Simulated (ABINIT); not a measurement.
# CsI (Pm-3m): G0W0 in ABINIT against the exchange cutoff

How does the gap of CsI (Pm-3m) converge in the exchange cutoff?

Main program and level: ABINIT 10.8.3; PBE and many-body steps on it, plane waves.

## Step 1: The structure

It takes space group Pm-3m (No. 221, cubic). The conventional cell has a = 4.567 Å, b = 4.567 Å, c = 4.567 Å, α = 90.00°, β = 90.00°, γ = 90.00°. Cs has 8 I at 3.95 Å nearest. I has 8 Cs at 3.95 Å nearest. Farther neighbours and most contacts between anions are not listed.

Structure file:

```cif
data_structure
_symmetry_space_group_name_H-M 'P 1'
_symmetry_Int_Tables_number 1
_cell_length_a 4.5667
_cell_length_b 4.5667
_cell_length_c 4.5667
_cell_angle_alpha 90.000
_cell_angle_beta 90.000
_cell_angle_gamma 90.000
_cell_volume 95.24
loop_
_atom_site_label
_atom_site_type_symbol
_atom_site_fract_x
_atom_site_fract_y
_atom_site_fract_z
_atom_site_occupancy
Cs1 Cs 0.00000 0.00000 0.00000 1
I2 I 0.50000 0.50000 0.50000 1
```

The cell and positions come from the Crystallography Open Database and are kept as given unless a step says otherwise. Spin-orbit coupling is left out unless a step names it.

## Step 2: Screening, 4×4×4 mesh, 118 bands, screening to 130.6 eV

This step: ABINIT 10.8.3; RPA screening on PBE, plane waves, norm-conserving pseudopotentials.

The RPA dielectric matrix is built and inverted for each q.

run.abi

```
acell 3*1.0 Angstrom
rprim 
  4.566700000000 0.000000000000 0.000000000000
  0.000000000000 4.566700000000 0.000000000000
  0.000000000000 0.000000000000 4.566700000000
ntypat 2
znucl 55 53
natom 2
typat 1 2
xred 
  0.000000000000 0.000000000000 0.000000000000
  0.500000000000 0.500000000000 0.500000000000
pp_dirpath "pseudos"
pseudos "Cs.upf, I.upf"
ecut 31
ngkpt 4 4 4
nshiftk 1
shiftk 0 0 0
kptopt 1
chksymbreak 0
istwfk *1
occopt 1
irdwfk 1
optdriver 3
nband 118
ecuteps 4.8
inclvkb 2
awtr 1
symchi 1
indata_prefix "in"
outdata_prefix "out"
tmpdata_prefix "tmp"
```

The run is started by

```console
OMP_NUM_THREADS=1 mpirun -n 4 abinit run.abi > log
```

The program printed:

```text
.Version 10.8.3 of ABINIT. v10.8.2 released Aug 2026.

 Symmetries : space group Pm -3 m (#221); Bravais cP (primitive cubic)
[... echo of the input left out ...]
== DATASET  1 ==================================================================
-   mpi_nproc: 4, omp_nthreads: 1 (-1 if OMP is not activated)

--- !DatasetInfo
iteration_state: {dtset: 1, }
dimensions: {natom: 2, nkpt: 10, mband: 118, nsppol: 1, nspinor: 1, nspden: 1, mpw: 5400, }
cutoff_energies: {ecut:  31.0, pawecutdg:  -1.0, }
electrons: {nelect:   1.60000000E+01, charge:   0.00000000E+00, occopt:   1.00000000E+00, tsmear:   1.00000000E-02, }

 SCREENING: Calculation of the susceptibility and dielectric matrices

 Based on a program developped by R.W. Godby, V. Olevano, G. Onida, and L. Reining.
 Incorporated in ABINIT by V. Olevano, G.-M. Rignanese, and M. Torrent.
.Using double precision arithmetic ; gwpc =  8

[... cell and pseudopotentials left out ...]
--------------------------------------------------------------------------------

 ==== K-mesh for the wavefunctions ====
 Number of points in the irreducible wedge :    10
[... list of points left out ...]
 Together with 48 symmetry operations and time-reversal symmetry
 yields    64 points in the full Brillouin Zone.

 ==== Q-mesh for the screening function ====
 Number of points in the irreducible wedge :    10
[... list of points left out ...]
 Together with 48 symmetry operations and time-reversal symmetry
 yields    64 points in the full Brillouin Zone.

 setmesh: FFT mesh size selected  =    32x   32x   32
          total number of points  =        32768

 vcoul_init : cutoff-mode = AUXILIARY_FUNCTION
 q-points for optical limit:   1
     1)      0.000010    0.000020    0.000030

- screening: taking advantage of time-reversal symmetry
- Maximum band index for partially occupied states nbvw = 8
- Remaining bands to be divided among processors   nbcw = 110
- Number of bands treated by each node ~27

 Number of electrons calculated from density =   16.0000; Expected =   16.0000
 average of density, n =  0.024895
 r_s =    2.1245
 omega_plasma =   15.2200 [eV]

 calculating chi0 at frequencies [eV] :
  1    0.000000E+00    0.000000E+00
  2    0.000000E+00    1.521996E+01

--------------------------------------------------------------------------------
  q-point number  1        q = ( 0.000000, 0.000000, 0.000000) [r.l.u.]
--------------------------------------------------------------------------------
[... chi0 elements left out ...]
 For q-point:  0.000010 0.000020 0.000030
  dielectric constant =   3.1231
  dielectric constant without local fields =   3.8022

  Average fulfillment of the sum rule on Im[epsilon] for q-point    1 :     89.69  [%]
[... wings left out ...]
  q-point number  2        q = ( 0.250000, 0.000000, 0.000000) [r.l.u.]
--------------------------------------------------------------------------------
[... chi0 elements left out ...]
  Average fulfillment of the sum rule on Im[epsilon] for q-point    2 :    102.53  [%]

 [... 8 further q-points ...]
```

It took 38 s on 4 MPI ranks of Intel Xeon Platinum 8488C (Sapphire Rapids), shared host; peak memory 1.3 GiB; 2.5 min of CPU time.

Numbers from this step:

- ε∞ with local fields, on this mesh, along the program's q direction: 3.123
- the same without local fields: 3.802
- plasma frequency: 15.22 eV
- plane waves in the screening matrix: 341

Local fields lower ε∞ by 18 %.

## Step 3: 3.1 Ha

This step: G0W0 on PBE, plane waves, norm-conserving pseudopotentials.

Changes to run.abi since step 2:

```diff
@@ -23,8 +23,17 @@
 irdwfk 1
-optdriver 3
+optdriver 4
 nband 118
+gwcalctyp 0
+ecutsigx 3.1
+symsigma 1
+nkptgw 2
+kptgw 
+  0.5000000000 0.5000000000 0.0000000000
+  0.0000000000 0.0000000000 0.0000000000
+bdgw 
+  6 10
+  6 11
 ecuteps 4.8
-inclvkb 2
-awtr 1
-symchi 1
+irdscr 1
+ppmodel 1
 indata_prefix "in"
```

The program printed:

```text
.Version 10.8.3 of ABINIT. v10.8.2 released Aug 2026.

 Symmetries : space group Pm -3 m (#221); Bravais cP (primitive cubic)
[... echo of the input left out ...]
== DATASET  1 ==================================================================
-   mpi_nproc: 4, omp_nthreads: 1 (-1 if OMP is not activated)

--- !DatasetInfo
iteration_state: {dtset: 1, }
dimensions: {natom: 2, nkpt: 10, mband: 118, nsppol: 1, nspinor: 1, nspden: 1, mpw: 5400, }
cutoff_energies: {ecut:  31.0, pawecutdg:  -1.0, }
electrons: {nelect:   1.60000000E+01, charge:   0.00000000E+00, occopt:   1.00000000E+00, tsmear:   1.00000000E-02, }

 SIGMA: Calculation of the GW corrections

 Based on a program developped by R.W. Godby, V. Olevano, G. Onida, and L. Reining.
 Incorporated in ABINIT by V. Olevano, G.-M. Rignanese, and M. Torrent.
.Using double precision arithmetic ; gwpc =  8

[... cell and pseudopotentials left out ...]
--------------------------------------------------------------------------------

 ==== K-mesh for the wavefunctions ====
 Number of points in the irreducible wedge :    10
[... list of points left out ...]
 Together with 48 symmetry operations and time-reversal symmetry
 yields    64 points in the full Brillouin Zone.

 ==== Q-mesh for screening function ====
 Number of points in the irreducible wedge :    10
[... list of points left out ...]
 Together with 48 symmetry operations and time-reversal symmetry
 yields    64 points in the full Brillouin Zone.

 vcoul_init : cutoff-mode = AUXILIARY_FUNCTION
 q-points for optical limit:   1
     1)      0.000010    0.000020    0.000030
 setmesh: FFT mesh size selected  =    30x   30x   30
          total number of points  =        27000

 Number of electrons calculated from density =   16.0000; Expected =   16.0000
 average of density, n =  0.024895
 r_s =    2.1245
 omega_plasma =   15.2200 [eV]

 === KS Band Gaps ===
  >>>> For spin  1
   Minimum direct gap =   3.9685 [eV], located at k-point      :   0.0000  0.0000  0.0000
   Fundamental gap    =   3.8826 [eV], Top of valence bands at :   0.5000  0.5000  0.0000
                                       Bottom of conduction at :   0.0000  0.0000  0.0000
 SIGMA fundamental parameters:
 PLASMON POLE MODEL  1
 number of plane-waves for SigmaX                  171
 number of plane-waves for SigmaC and W            171
 number of plane-waves for wavefunctions          5257
 number of bands                                   118
 number of independent spin polarizations            1
 number of spinorial components                      1
 number of k-points in IBZ                          10
 number of q-points in IBZ                          10
 number of symmetry operations                      48
 number of k-points in BZ                           64
 number of q-points in BZ                           64
 number of frequencies for dSigma/dE                 9
 frequency step for dSigma/dE [eV]                0.25
 number of omega for Sigma on real axis              0
 max omega for Sigma on real axis  [eV]           0.00
 zcut for avoiding poles [eV]                     0.10

 EPSILON^-1 parameters (SCR file):
 dimension of the eps^-1 matrix on file            341
 dimension of the eps^-1 matrix used               171
 number of plane-waves for wavefunctions          5257
 number of bands                                   118
 number of q-points in IBZ                          10
 number of frequencies                               2
 number of real frequencies                          1
 number of imag frequencies                          1

 matrix elements of self-energy operator (all in [eV])

 Perturbative Calculation

--- !SelfEnergy_ee
iteration_state: {dtset: 1, }
kpoint     : [   0.500,    0.500,    0.000, ]
spin       : 1
KS_gap     :    4.255
QP_gap     :    5.955
Delta_QP_KS:    1.700
data: !SigmaeeData |
     Band     E0 <VxcDFT>   SigX SigC(E0)      Z dSigC/dE  Sig(E)    E-E0       E
        6   0.521 -10.693 -13.946   1.711   0.799  -0.252 -11.925  -1.232  -0.711
        7   0.521 -10.693 -13.946   1.711   0.799  -0.252 -11.925  -1.232  -0.711
        8   1.377 -11.175 -14.117   1.558   0.803  -0.245 -12.287  -1.112   0.265
        9   5.632  -6.875  -3.135  -3.042   0.842  -0.187  -6.287   0.588   6.220
       10   6.310  -7.494  -3.558  -3.060   0.840  -0.191  -6.759   0.736   7.046

--- !SelfEnergy_ee
iteration_state: {dtset: 1, }
kpoint     : [   0.000,    0.000,    0.000, ]
spin       : 1
KS_gap     :    3.968
QP_gap     :    5.656
Delta_QP_KS:    1.688
data: !SigmaeeData |
     Band     E0 <VxcDFT>   SigX SigC(E0)      Z dSigC/dE  Sig(E)    E-E0       E
        6   1.291 -11.162 -14.119   1.567   0.803  -0.245 -12.278  -1.116   0.175
        7   1.291 -11.162 -14.119   1.567   0.803  -0.245 -12.278  -1.116   0.175
        8   1.291 -11.162 -14.119   1.567   0.803  -0.245 -12.278  -1.116   0.175
        9   5.259  -6.867  -3.112  -3.080   0.845  -0.183  -6.296   0.571   5.831
       10   5.570  -6.929  -3.210  -2.998   0.841  -0.189  -6.322   0.607   6.177
       11   5.570  -6.929  -3.210  -2.998   0.841  -0.189  -6.322   0.607   6.177

== END DATASET(S) ==============================================================
================================================================================

 -outvars: echo values of variables after computation  --------
           etotal      0.0000000000E+00
            nband         118
             nkpt          10
          spgroup         221
 [... the other variables as echoed above ...]

 Calculation completed.
```

Run time: 8.7 s. Hardware: 4 MPI ranks; peak memory 1 GiB.

Numbers from this step:

```
G0W0 gap on the points computed              : 5.566 eV
starting gap on the mesh                     : 3.883 eV
k of the valence top                         : 0.5, 0.5, 0
k of the conduction bottom                   : 0, 0, 0
Z at the valence top                         : 0.803
Z at the conduction bottom                   : 0.845
least direct G0W0 gap on the computed points : 5.656 eV
```

## Step 4: 6.2 Ha

Changes to run.abi since step 3:

```diff
@@ -26,3 +26,3 @@
 gwcalctyp 0
-ecutsigx 3.1
+ecutsigx 6.2
 symsigma 1
```

The program printed:

```text
.Version 10.8.3 of ABINIT. v10.8.2 released Aug 2026.

 Symmetries : space group Pm -3 m (#221); Bravais cP (primitive cubic)
[... echo of the input left out ...]
== DATASET  1 ==================================================================
-   mpi_nproc: 4, omp_nthreads: 1 (-1 if OMP is not activated)

--- !DatasetInfo
iteration_state: {dtset: 1, }
dimensions: {natom: 2, nkpt: 10, mband: 118, nsppol: 1, nspinor: 1, nspden: 1, mpw: 5400, }
cutoff_energies: {ecut:  31.0, pawecutdg:  -1.0, }
electrons: {nelect:   1.60000000E+01, charge:   0.00000000E+00, occopt:   1.00000000E+00, tsmear:   1.00000000E-02, }

 SIGMA: Calculation of the GW corrections

 Based on a program developped by R.W. Godby, V. Olevano, G. Onida, and L. Reining.
 Incorporated in ABINIT by V. Olevano, G.-M. Rignanese, and M. Torrent.
.Using double precision arithmetic ; gwpc =  8

[... cell and pseudopotentials left out ...]
--------------------------------------------------------------------------------

 ==== K-mesh for the wavefunctions ====
 Number of points in the irreducible wedge :    10
[... list of points left out ...]
 Together with 48 symmetry operations and time-reversal symmetry
 yields    64 points in the full Brillouin Zone.

 ==== Q-mesh for screening function ====
 Number of points in the irreducible wedge :    10
[... list of points left out ...]
 Together with 48 symmetry operations and time-reversal symmetry
 yields    64 points in the full Brillouin Zone.

 vcoul_init : cutoff-mode = AUXILIARY_FUNCTION
 q-points for optical limit:   1
     1)      0.000010    0.000020    0.000030
 setmesh: FFT mesh size selected  =    32x   32x   32
          total number of points  =        32768

 Number of electrons calculated from density =   16.0000; Expected =   16.0000
[...]
number of omega for Sigma on real axis              0
 max omega for Sigma on real axis  [eV]           0.00
 zcut for avoiding poles [eV]                     0.10

 EPSILON^-1 parameters (SCR file):
 dimension of the eps^-1 matrix on file            341
 dimension of the eps^-1 matrix used               341
 number of plane-waves for wavefunctions          5257
 number of bands                                   118
 number of q-points in IBZ                          10
 number of frequencies                               2
 number of real frequencies                          1
 number of imag frequencies                          1

 matrix elements of self-energy operator (all in [eV])

 Perturbative Calculation

--- !SelfEnergy_ee
iteration_state: {dtset: 1, }
kpoint     : [   0.500,    0.500,    0.000, ]
spin       : 1
KS_gap     :    4.255
QP_gap     :    5.996
Delta_QP_KS:    1.741
data: !SigmaeeData |
     Band     E0 <VxcDFT>   SigX SigC(E0)      Z dSigC/dE  Sig(E)    E-E0       E
        6   0.521 -10.693 -14.010   1.666   0.798  -0.254 -12.010  -1.318  -0.797
        7   0.521 -10.693 -14.010   1.666   0.798  -0.254 -12.010  -1.318  -0.797
        8   1.377 -11.175 -14.170   1.511   0.802  -0.247 -12.365  -1.190   0.186
[...]
--- !SelfEnergy_ee
iteration_state: {dtset: 1, }
kpoint     : [   0.000,    0.000,    0.000, ]
spin       : 1
KS_gap     :    3.968
QP_gap     :    5.699
Delta_QP_KS:    1.731
data: !SigmaeeData |
     Band     E0 <VxcDFT>   SigX SigC(E0)      Z dSigC/dE  Sig(E)    E-E0       E
[...]
10   5.570  -6.929  -3.249  -2.999   0.841  -0.190  -6.357   0.572   6.142
       11   5.570  -6.929  -3.249  -2.999   0.841  -0.190  -6.357   0.572   6.142

== END DATASET(S) ==============================================================
================================================================================

 -outvars: echo values of variables after computation  --------
           etotal      0.0000000000E+00
            nband         118
             nkpt          10
          spgroup         221
 [... the other variables as echoed above ...]

 Calculation completed.
```

The job ended after 23 s (4 MPI ranks; peak memory 1.4 GiB; 91 s of CPU time).

This step gave:

```yaml
g0w0_gap_on_the_points_computed: 5.602 eV
starting_gap_on_the_mesh: 3.883 eV
k_of_the_valence_top: 0.5, 0.5, 0
k_of_the_conduction_bottom: 0, 0, 0
z_at_the_valence_top: 0.802
z_at_the_conduction_bottom: 0.845
least_direct_g0w0_gap_on_the_computed_points: 5.699 eV
```

[end of part 1 of 2]

[Paths, hosts, dates, memory and timing lines, banners, echoed tables and standing remarks are left out of the program output.]

[Logs are printed without paths, hosts, clocks, repeated set-up lines and the standing remarks that a program may print on its own settings, such as how far it seeks lower states.]

[Runs of the session that timed out or met a known fault of the program may be left out.]

[Hosts, paths, dates, database ids (printed as entryN), source tags and the programs' standing remarks are cut or masked in the printed files.]

[G0W0 gaps are taken among the corrected bands and points alone; a level outside them can change the order at an edge.]

[Where the unnamed code stands beside ABINIT at settings called matched, ABINIT's density can come from a denser mesh and the files from another edition; pairs whose starting gaps differed by over 0.03 eV were left out, so agreement reads better than it is.]
